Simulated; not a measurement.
# N_i (6-fold void) in GaN (P6_3mc), charge +1

How does the lattice of GaN (P6_3mc) respond to N_i (6-fold void) at charge +1, and which states lie at the filling edge? The model is a cell of 72 host atoms with 1 N put in.

Main program and level: unnamed code; plane-wave PAW DFT, r2SCAN and HSE06; relaxation and single points of a defect supercell at fixed charge in a uniform background.

Most raw output is cut from this account.

### 1. The structure

The cell holds 73 atoms: 36 Ga and 37 N. Cell: a = 9.550 Å, b = 9.550 Å, c = 10.368 Å, α = 90.0°, β = 90.0°, γ = 120.0°. It derives from GaN (space group P6_3mc). Nearest the centre at fractional (0.721, 0.776, 0.344): N73 at 0.00 Å, N43 at 1.87 Å, Ga41 at 1.87 Å, N67 at 1.87 Å, Ga65 at 1.87 Å, Ga66 at 1.87 Å, N68 at 1.87 Å, N35 at 2.91 Å. The cell carries charge +1.

Structure file:

Known beforehand: the electronic dielectric constant, (5.83, 5.83, 6.02), and the static one, (10.10, 10.10, 11.19), computed on the host (DFPT, PBEsol).

The cell's shortest repeat is 9.5 Å.

### 2. Geometry, r2SCAN

Random displacements of about 0.05 Å break the site symmetry at the start, so that the relaxation can reach a distorted minimum if there is one. Forces are taken at one point at (¼, ¼, ¼). The cell holds 1 electron fewer than the neutral one, with a uniform background that keeps it neutral on the whole.

qp1.relax/input.yaml reads:

```yaml
crystal:
  lattice:
    - [3.18327261, 0.0, 0.0]
    - [-1.5916363, 2.75679494, 0.0]
    - [0.0, 0.0, 5.18383173]
  atoms:
    - { symbol: Ga, position: [0.666667, 0.333333, 0.499106] }
    - { symbol: Ga, position: [0.333333, 0.666667, 0.999106] }
    - { symbol: "N", position: [0.666667, 0.333333, 0.875894] }
    - { symbol: "N", position: [0.333333, 0.666667, 0.375894] }
  supercell: [3, 3, 2]
  defects:
    - { interstitial: { symbol: "N", position: [0.72109, 0.775513, 0.34375] } }
total_charge: 1
basis:
  ecutwfc: 500
  xc_grid: 2
hamiltonian:
  xc: r2scan
  pseudopotentials: { kind: paw, paw: { folder: soft_1 } }
kpoints:
  mp_grid: { grid: [1, 1, 1], shift: [0.25, 0.25, 0.25] }
scf:
  occupations: { method: fixed }
  max_iter: 100
output:
  forces: true
  charged_corrections:
    epsilon: [5.83, 5.83, 6.02]
    static_epsilon: [10.1, 10.1, 11.19]
    defect_position: [0.72109, 0.775513, 0.34375]
relax:
  f_tol: 0.02
  max_steps: 60
  random_displacement: { amplitude: 0.05, seed: 4265 }
checkpoint:
  write: "../qp1.relax.run"
  compress: false
  write_wavefunctions: true
  write_every: 100000
```

Started as:

```console
dft run input.yaml --threads 32 --pin off --max-ram 84787MiB --backend cuda --events-out ev --progress --plain --runs-dir out --max-vram 78GiB
```

Elapsed: 16 s, on 1 × NVIDIA GB200 with 32 threads of Arm Neoverse V2, shared host; peak memory 1.8 GiB; 56 s of CPU time.

The steps of the relaxation:

| step | energy less that of the first step (eV) | largest force component (eV/Å) |
| --- | --- | --- |
| 1 | 0.0000 | 4.4725 |
| 2 | -2.4157 | 2.2354 |
| 3 | -3.4364 | 0.6044 |
| 4 | -3.6860 | 1.1982 |
| 5 | -4.0140 | 1.2695 |
| 6 | -4.2686 | 2.3366 |
| 7 | -5.0069 | 1.6260 |
| 8 | -5.4307 | 2.0099 |
| 9 | -5.7404 | 0.3364 |
| 10 | -5.5764 | 2.0017 |
| 11 | -5.8561 | 0.4219 |
| 12 | -5.9153 | 0.9701 |
| 13 | -5.9747 | 0.7529 |
| 14 | -6.0488 | 0.8736 |
| 15 | -6.0334 | 0.6129 |
| 16 | -6.0716 | 0.2480 |
| 17 | -6.0958 | 0.1041 |
| 18 | -6.0990 | 0.0547 |
| 19 | -6.1000 | 0.0165 |
| 20 | -6.1000 | 0.0165 |

Relaxation steps 10, 15 were tried and not accepted.

The atoms that moved most (Å, from the sites as typed, ahead of the random displacement, the mean shift of all atoms taken out):

| atom | dx | dy | dz | length |
| --- | --- | --- | --- | --- |
| N73 | 0.016 | 0.408 | -1.234 | 1.300 |
| N68 | 0.090 | 0.490 | -0.361 | 0.615 |
| Ga65 | 0.204 | -0.247 | 0.087 | 0.332 |
| Ga70 | 0.103 | 0.077 | -0.304 | 0.330 |
| Ga41 | -0.189 | -0.130 | 0.230 | 0.325 |
| Ga49 | -0.076 | 0.254 | 0.050 | 0.270 |
| N43 | -0.072 | -0.048 | 0.163 | 0.185 |
| N60 | 0.024 | -0.133 | -0.007 | 0.135 |

The largest force component ends at 0.0165 eV/Å, within the tolerance of 0.02 eV/Å. The energy fell by 6.10 eV, counted from the randomly displaced start.

Neighbours of N73 at the end:

```
atom  distance (Å)
 N68         1.263
Ga65         1.920
Ga41         1.933
Ga49         2.641
Ga70         2.709
 N36         2.786
 N67         2.789
 N60         2.877
Ga66         2.886
```

Among the atoms that came to bonding distance: N68–N73 1.26 Å (from 1.87).

### 3. Single point on the relaxed structure

Defect states can disperse in a cell of this size, so the energy is taken again at a 2×2×2 shifted mesh, on the relaxed structure. This run also reports how far each state near the gap is spread.

The sampling is now a 2×2×2 shifted mesh.

qp1.semi/input.yaml reads:

```yaml
crystal:
  checkpoint: "../qp1.relax.run"
  host: checkpoint
total_charge: 1
basis:
  ecutwfc: 500
  xc_grid: 2
hamiltonian:
  xc: r2scan
  pseudopotentials: { kind: paw, paw: { folder: soft_1 } }
kpoints:
  mp_grid: { grid: [2, 2, 2], shift: [0.5, 0.5, 0.5] }
scf:
  occupations: { method: fixed }
  max_iter: 100
output:
  forces: true
  charged_corrections:
    epsilon: [5.83, 5.83, 6.02]
    static_epsilon: [10.1, 10.1, 11.19]
    defect_position: [0.72109, 0.775513, 0.34375]
  eigenvalues: true
  eigenstates: { localisation: true }
checkpoint:
  read: "../qp1.relax.run"
  write: "../qp1.semi.run"
  compress: false
  write_wavefunctions: false
  write_every: 100000
```

Elapsed: 3.7 s, on 1 × NVIDIA GB200 with 32 threads; peak memory 1.7 GiB; 27 s of CPU time.

Under r2SCAN at a 2×2×2 shifted mesh the largest force component on this structure is 0.22 eV/Å, so it isn't at rest in these settings.

States next to the filling edge at the first k-point, on the run's own zero (eigenstates.tsv). The participation number counts the atoms that a state is spread over, of 73; bands count from 0.

| spin | band | energy (eV) | occupation | participation | largest share on | share |
| --- | --- | --- | --- | --- | --- | --- |
| both | 320 | 8.918 | 2.00 | 41.1 | N48 | 0.05 |
| both | 321 | 8.968 | 2.00 | 44.0 | N64 | 0.05 |
| both | 322 | 8.997 | 2.00 | 40.5 | N23 | 0.04 |
| both | 323 | 9.205 | 2.00 | 44.6 | N15 | 0.04 |
| both | 324 | 9.248 | 2.00 | 43.3 | N16 | 0.04 |
| both | 325 | 10.440 | 2.00 | 4.6 | N68 | 0.34 |
| both | 326 | 10.797 | 0.00 | 4.3 | N73 | 0.33 |
| both | 327 | 13.421 | 0.00 | 68.2 | N12 | 0.02 |
| both | 328 | 14.145 | 0.00 | 51.8 | Ga41 | 0.05 |
| both | 329 | 14.197 | 0.00 | 58.2 | Ga65 | 0.04 |
| both | 330 | 14.362 | 0.00 | 60.4 | Ga49 | 0.04 |

Under r2SCAN at the first k-point of a 2×2×2 shifted mesh, the highest filled state is spread over 5 of 73 atoms, and the lowest empty one, 0.36 eV above it, is spread over 4 of 73 atoms.

### 4. Relaxing the atoms, HSE06

A change of functional changes the forces, most of all where a carrier localises, so the structure is relaxed again under HSE06.

The sampling is now one point at (¼, ¼, ¼).

qp1.hrelax/input.yaml reads:

```yaml
crystal:
  checkpoint: "../qp1.relax.run"
  host: checkpoint
total_charge: 1
basis:
  ecutwfc: 420
  xc_grid: 2
hamiltonian:
  xc: hse06
  pseudopotentials: { kind: paw, paw: { folder: soft_1 } }
kpoints:
  mp_grid: { grid: [1, 1, 1], shift: [0.25, 0.25, 0.25] }
scf:
  occupations: { method: fixed }
  max_iter: 100
output:
  forces: true
  charged_corrections:
    epsilon: [5.83, 5.83, 6.02]
    static_epsilon: [10.1, 10.1, 11.19]
    defect_position: [0.72109, 0.775513, 0.34375]
relax:
  f_tol: 0.03
  max_steps: 40
  escape_saddle: false
checkpoint:
  write: "../qp1.hrelax.run"
  compress: false
  write_wavefunctions: true
  write_every: 100000
```

It took 33 s on 1 × NVIDIA GB200 with 32 threads; peak memory 2.5 GiB; 1.9 min of CPU time.

The steps of the relaxation:

```
step  energy less that of the first step (eV)  largest force component (eV/Å)
   1                                   0.0000                          0.7944
   2                                  -0.0096                          0.3200
   3                                  -0.0125                          0.0143
   4                                  -0.0125                          0.0143
```

The atoms that moved most (Å):

```
atom      dx      dy      dz  length
Ga70  -0.002  -0.005  -0.014   0.015
 N73  -0.002   0.008  -0.006   0.010
 N68  -0.006  -0.006   0.001   0.009
Ga41  -0.008  -0.003   0.002   0.009
Ga49   0.000   0.005   0.004   0.007
 Ga9   0.003  -0.003  -0.003   0.006
  N4  -0.004  -0.003   0.002   0.005
Ga65   0.005   0.001   0.002   0.005
```

The largest force component ends at 0.0143 eV/Å, within the tolerance of 0.03 eV/Å. The energy fell by 0.01 eV.

Neighbours of N73 at the end:

| atom | distance (Å) |
| --- | --- |
| N68 | 1.247 |
| Ga65 | 1.930 |
| Ga41 | 1.944 |
| Ga49 | 2.639 |
| Ga70 | 2.714 |
| N36 | 2.788 |
| N67 | 2.796 |
| N60 | 2.880 |
| Ga66 | 2.893 |

### 5. Single point

This run also reports how far each state near the gap is spread.

qp1.hyb/input.yaml reads:

```yaml
crystal:
  checkpoint: "../qp1.hrelax.run"
  host: checkpoint
total_charge: 1
basis:
  ecutwfc: 420
  xc_grid: 2
hamiltonian:
  xc: hse06
  pseudopotentials: { kind: paw, paw: { folder: soft_1 } }
kpoints:
  mp_grid: { grid: [1, 1, 1], shift: [0.25, 0.25, 0.25] }
scf:
  occupations: { method: fixed }
  max_iter: 100
output:
  forces: true
  charged_corrections:
    epsilon: [5.83, 5.83, 6.02]
    static_epsilon: [10.1, 10.1, 11.19]
    defect_position: [0.72109, 0.775513, 0.34375]
  eigenvalues: true
  eigenstates: { localisation: true }
checkpoint:
  read: "../qp1.hrelax.run"
  write: "../qp1.hyb.run"
  compress: false
  write_wavefunctions: false
  write_every: 100000
```

Run time: 6.8 s. Hardware: 1 × NVIDIA GB200 with 32 threads; peak memory 2.5 GiB; 39 s of CPU time.

Under HSE06 at one point at (¼, ¼, ¼), the highest filled state is spread over 5 of 73 atoms, and the lowest empty one, 1.54 eV above it, is spread over 4 of 73 atoms.

From the caveats of place-levels on the HSE06 run of this state at one point at (¼, ¼, ¼), each cut to its opening words:

- charge +1: how wide its charge is, is not read beside other atoms or cores, and a band state would take no correction

### 6. Results

```
charge                                                                    : +1
total moment                                                              : none, the run has no spin polarisation
energy over the lowest state of this charge, uncorrected                  : 0.72 eV
energy gained in the first finished relaxation of this state as set up    : 6.10 eV, from the start as set up
largest displacement from the places given at the start (HSE06)           : 1.32 Å, counted against the far atoms
neighbours of N73 (HSE06)                                                 : N 1.25, Ga 1.93, Ga 1.94, Ga 2.64, Ga 2.71, N 2.79, N 2.80 Å
correction by place-levels, image charge and alignment (HSE06)            : 0.31 eV
highest filled state at the first k-point (r2SCAN, 2×2×2 shifted mesh)    : spread over 5 of 73 atoms
lowest empty state at the first k-point (r2SCAN, 2×2×2 shifted mesh)      : 0.36 eV above it, spread over 4 of 73 atoms
highest filled state at the first k-point (HSE06, one point at (¼, ¼, ¼)) : spread over 5 of 73 atoms
lowest empty state at the first k-point (HSE06, one point at (¼, ¼, ¼))   : 1.54 eV above it, spread over 4 of 73 atoms
```

What this shows: At charge +1 the cell relaxes by 6.10 eV from its start (a figure that depends in part on that start) in its first finished relaxation; after the last one (HSE06) atoms stand up to 1.32 Å from the places given at the start; at the first k-point (r2SCAN, 2×2×2 shifted mesh) the highest filled state is spread over 5 of 73 atoms and the lowest empty one lies 0.36 eV above it. place-levels (HSE06) holds charge +1 at 2 μB (lowest) and 0 μB (0.71 eV over the lowest), and puts (+1/0) at 2.04 eV above the valence top, with a gap of 3.20 eV. Another run of this charge, with another spin or start, lies 0.72 eV lower under HSE06 at one point at (¼, ¼, ¼), so this is not the ground state. The energy fell by 6.100 eV from the randomly displaced start; against the sites as typed, N73 ends farthest off, by 1.30 Å, once the mean shift is taken out. N73 ends 1.30 Å from where it was put, so the defect's name tells the start alone. Under r2SCAN at a 2×2×2 shifted mesh the largest force component on this structure is 0.22 eV/Å, so it isn't at rest in these settings. Under HSE06, first to last step the energy falls by 0.012 eV; the largest move, 0.015 Å, is that of Ga70. What this leaves open (HSE06 results): one k-point off the zone centre stands for the whole zone.

[Logs are printed without paths, hosts, clocks, repeated set-up lines and the standing remarks that a program may print on its own settings, such as how far it seeks lower states.]

[Hosts, paths, dates, database ids (printed as entryN), source tags and the programs' standing remarks are cut or masked in the printed files.]

[A defect's name tells the site on which it was built; relaxed atoms can leave that site.]

[For some hosts the program warned that the k-mesh of the response run may be too coarse for force constants and the static dielectric constant; such warnings are not shown here.]
